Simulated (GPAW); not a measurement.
# Cost against accuracy in the optics of AlN, part 2 of 2

Aim: to see which settings the spectrum of AlN depends on, and what each costs.

GPAW 26.7.0; DFT, LDA, plane-wave PAW (GPAW data sets), scalar-relativistic, RPA, optical limit.

So far. Step 7 (Scissors of 1.2 eV): ε∞ goes from 4.48 to 4.07 and the main peak goes from 7.27 to 8.48 eV, at about the same cost with the bands' step included (this step alone took 3.6 s, against 3.6 s).

### 8. Scissors of 1.6 eV (continued)

The Im ε has structure finer than the step of the table below, so its rows give means over 0.5 eV, whole bins alone (the curve runs from 0 to 14.0 eV). Peaks (eV: height): base run 7.27: 7.61, 10.88: 4.79, 12.50: 4.78; scissors of 1.6 eV 8.89: 7.60, 12.50: 4.79.

The runs together. The Im ε by photon energy; means over each step:

| photon energy (eV) | base run | scissors of 1.6 eV |
| --- | --- | --- |
| 0.5 | 0.00820 | 0.00447 |
| 1.0 | 0.0170 | 0.00912 |
| 1.5 | 0.0270 | 0.0142 |
| 2.0 | 0.0393 | 0.0198 |
| 2.5 | 0.0558 | 0.0265 |
| 3.0 | 0.0803 | 0.0346 |
| 3.5 | 0.125 | 0.0451 |
| 4.0 | 0.278 | 0.0595 |
| 4.5 | 0.788 | 0.0810 |
| 5.0 | 1.58 | 0.119 |
| 5.5 | 2.90 | 0.233 |
| 6.0 | 3.88 | 0.661 |
| 6.5 | 5.31 | 1.37 |
| 7.0 | 6.45 | 2.68 |
| 7.5 | 7.09 | 3.67 |
| 8.0 | 6.78 | 5.07 |
| 8.5 | 3.86 | 6.10 |
| 9.0 | 2.93 | 7.20 |
| 9.5 | 4.00 | 7.05 |
| 10.0 | 4.33 | 4.43 |
| 10.5 | 3.89 | 2.84 |
| 11.0 | 4.69 | 3.77 |
| 11.5 | 3.98 | 4.50 |
| 12.0 | 4.11 | 3.86 |
| 12.5 | 4.57 | 4.60 |
| 13.0 | 4.36 | 4.10 |
| 13.5 | 3.41 | 4.09 |

ε∞ goes from 4.48 to 3.95 and the main peak goes from 7.27 to 8.87 eV, at about the same cost with the bands' step included (this step alone took 3.6 s, against 3.6 s).

### 9. Scissors of 2 eV

df.py

```python
from gpaw.response.df import DielectricFunction

df = DielectricFunction('full.gpw', frequencies={'type': 'nonlinear', 'domega0': 0.03, 'omega2': 8},
                        ecut=50,
                        eta=0.15,
                        nbands=22,
                        eshift=2.0,
                        txt='df.txt')
for direction in ['x']:
    df.get_dielectric_function(xc='RPA', direction=direction, filename=f'df_{direction}.csv')
```

Run with:

```
OMP_NUM_THREADS=1 python df.py
```

Numbers of over 12 decimals in the logs are rounded to 6 here.

Output:

```text
Using integrator: PointIntegrator
NonLinearFrequencyDescriptor(from 0.000 to 62.602 eV, 493 points)
Nonperiodic BCs:  [False False False]
Using integrator: PointIntegrator
NonLinearFrequencyDescriptor(from 0.000 to 62.602 eV, 493 points)
Nonperiodic BCs:  [False False False]

Calculating chi0 body with:
    Ground state adapter containing:
    Number of spins: 1
    Number of kpoints: 2744
    Number of irreducible kpoints: 104
    Number of completely occupied states: 4
    Number of partially occupied states: 4

    Linear response parametrization:
    q_c: [0.0, 0.0, 0.0]
[...]
Calculating chi0 optical extensions with:
    Ground state adapter containing:
    Number of spins: 1
    Number of kpoints: 2744
    Number of irreducible kpoints: 104
    Number of completely occupied states: 4
    Number of partially occupied states: 4

    Linear response parametrization:
    Number of frequency points: 493
    Planewave cutoff: 50.0
    Number of bands: 22
    Number of planewaves: 15
    Broadening (eta): 0.15
Integrating chi0 head and wings.

Symmetries of q_c:
    Direct symmetries (Uq -> q): 24
    Indirect symmetries (TUq -> q): 24
In total 48 allowed symmetries.

104 groups of equivalent kpoints. 96.209913% reduction.

Integral kind: spectral function wings
```

Wall time 3.6 s (1 thread of Arm Neoverse V1, shared host); peak memory 0.2 GiB.

Numbers from this step:

| Item | Value |
| --- | --- |
| electronic dielectric constant ε∞, mean over x, y and z (by symmetry where fewer were run) | 3.845 |
| main peak of Im epsilon, first axis | 9.273 eV |

The runs together. Im ε against photon energy; read off at these points:

| photon energy (eV) | base run | scissors of 2 eV |
| --- | --- | --- |
| 0.000 | 0 | 0 |
| 0.250 | 0.00406 | 0.00195 |
| 0.500 | 0.00818 | 0.00392 |
| 0.750 | 0.0124 | 0.00592 |
| 1.000 | 0.0169 | 0.00797 |
| 1.250 | 0.0217 | 0.0101 |
| 1.500 | 0.0269 | 0.0123 |
| 1.750 | 0.0327 | 0.0147 |
| 2.000 | 0.0392 | 0.0172 |
| 2.250 | 0.0467 | 0.0198 |
| 2.500 | 0.0555 | 0.0227 |
| 2.750 | 0.0662 | 0.0259 |
| 3.000 | 0.0796 | 0.0294 |
| 3.250 | 0.0972 | 0.0333 |
| 3.500 | 0.122 | 0.0378 |
| 3.750 | 0.163 | 0.0428 |
| 4.000 | 0.259 | 0.0487 |
| 4.250 | 0.428 | 0.0556 |
| 4.500 | 0.823 | 0.0638 |
| 4.750 | 1.09 | 0.0740 |
| 5.000 | 1.54 | 0.0870 |
| 5.250 | 2.34 | 0.104 |
| 5.500 | 2.95 | 0.129 |
| 5.750 | 3.47 | 0.169 |
| 6.000 | 3.67 | 0.266 |
| 6.250 | 4.68 | 0.435 |
| 6.500 | 5.38 | 0.823 |
| 6.750 | 5.61 | 1.10 |
| 7.000 | 6.36 | 1.55 |
| 7.250 | 7.58 | 2.34 |
| 7.500 | 6.79 | 2.96 |
| 7.750 | 6.90 | 3.48 |
| 7.966 | 7.55 | 3.74 |
| 8.000 | 7.40 | 3.70 |
| 8.250 | 5.27 | 4.65 |
| 8.500 | 3.84 | 5.39 |
| 8.750 | 2.69 | 5.63 |
| 9.000 | 2.84 | 6.38 |
| 9.250 | 3.46 | 7.56 |
| 9.284 | 3.49 | 7.60 |
| 9.500 | 3.90 | 6.85 |
| 9.684 | 4.64 | 7.01 |
| 9.750 | 4.63 | 6.90 |
| 10.000 | 4.49 | 7.40 |
| 10.250 | 3.73 | 5.28 |
| 10.500 | 3.85 | 3.86 |
| 10.750 | 4.37 | 2.72 |
| 10.881 | 4.79 | 2.61 |
| 11.000 | 4.72 | 2.86 |
| 11.250 | 4.42 | 3.47 |
| 11.500 | 3.83 | 3.94 |
| 11.750 | 4.09 | 4.64 |
| 12.000 | 4.05 | 4.51 |
| 12.250 | 4.26 | 3.78 |
| 12.500 | 4.78 | 3.87 |
| 12.750 | 4.49 | 4.39 |
| 12.916 | 4.45 | 4.79 |
| 13.000 | 4.54 | 4.73 |
| 13.250 | 3.81 | 4.42 |
| 13.500 | 3.41 | 3.86 |
| 13.750 | 2.97 | 4.12 |

ε∞ goes from 4.48 to 3.84 and the main peak goes from 7.27 to 9.27 eV, at about the same cost with the bands' step included (this step alone took 3.6 s, against 3.6 s).

### 10. The ladder

Times include the step that made the bands; memory is that of the last step alone.

Times are for 1 thread of Arm Neoverse V1, shared host. The runs compared:

| no. | run | electronic dielectric constant ε∞, mean over x, y and z (by symmetry where fewer were run) | main peak of Im epsilon, first axis (eV) | time | memory (GiB) |
| --- | --- | --- | --- | --- | --- |
| 1 | dielectric function, RPA | 4.483 | 7.275 | 23 s | 0.2 |
| 2 | scissors of 0.4 eV | 4.331 | 7.674 | 23 s | 0.2 |
| 3 | scissors of 0.8 eV | 4.193 | 8.072 | 23 s | 0.2 |
| 4 | scissors of 1.2 eV | 4.067 | 8.476 | 23 s | 0.2 |
| 5 | scissors of 1.6 eV | 3.951 | 8.872 | 23 s | 0.2 |
| 6 | scissors of 2 eV | 3.845 | 9.273 | 23 s | 0.2 |

### 11. Summary of results

| Quantity | Value |
| --- | --- |
| electronic dielectric constant ε∞, mean over x, y and z (by symmetry where fewer were run) (RPA) | 4.48 |
| main peak of Im epsilon, first axis | 7.27 eV |

What this shows: ε∞ moves most in “scissors of 2 eV” (-14 %), “scissors of 1.6 eV” (-12 %) and “scissors of 1.2 eV” (-9 %). On the mesh the gap is 3.21 eV and the least direct gap 4.17 eV, so on this mesh the band edges lie at different points. Across the runs of step 10 the electronic dielectric constant ε∞, mean over x, y and z (by symmetry where fewer were run) runs from 3.84 (scissors of 2 eV) to 4.48 (dielectric function, RPA). Excitons and phonon-assisted transitions are missing; LDA gaps are as a rule too small, which pulls the onset down and ε∞ up. The sum runs over mesh points, so small or evenly spaced maxima can still be ripples of the mesh.

[Machine, clock and banner lines and Python warnings are left out of the logs.]

[Logs are printed without paths, hosts, clocks, repeated set-up lines and the standing remarks that a program may print on its own settings, such as how far it seeks lower states.]

[Hosts, paths, dates, database ids (printed as entryN), source tags and the programs' standing remarks are cut or masked in the printed files.]
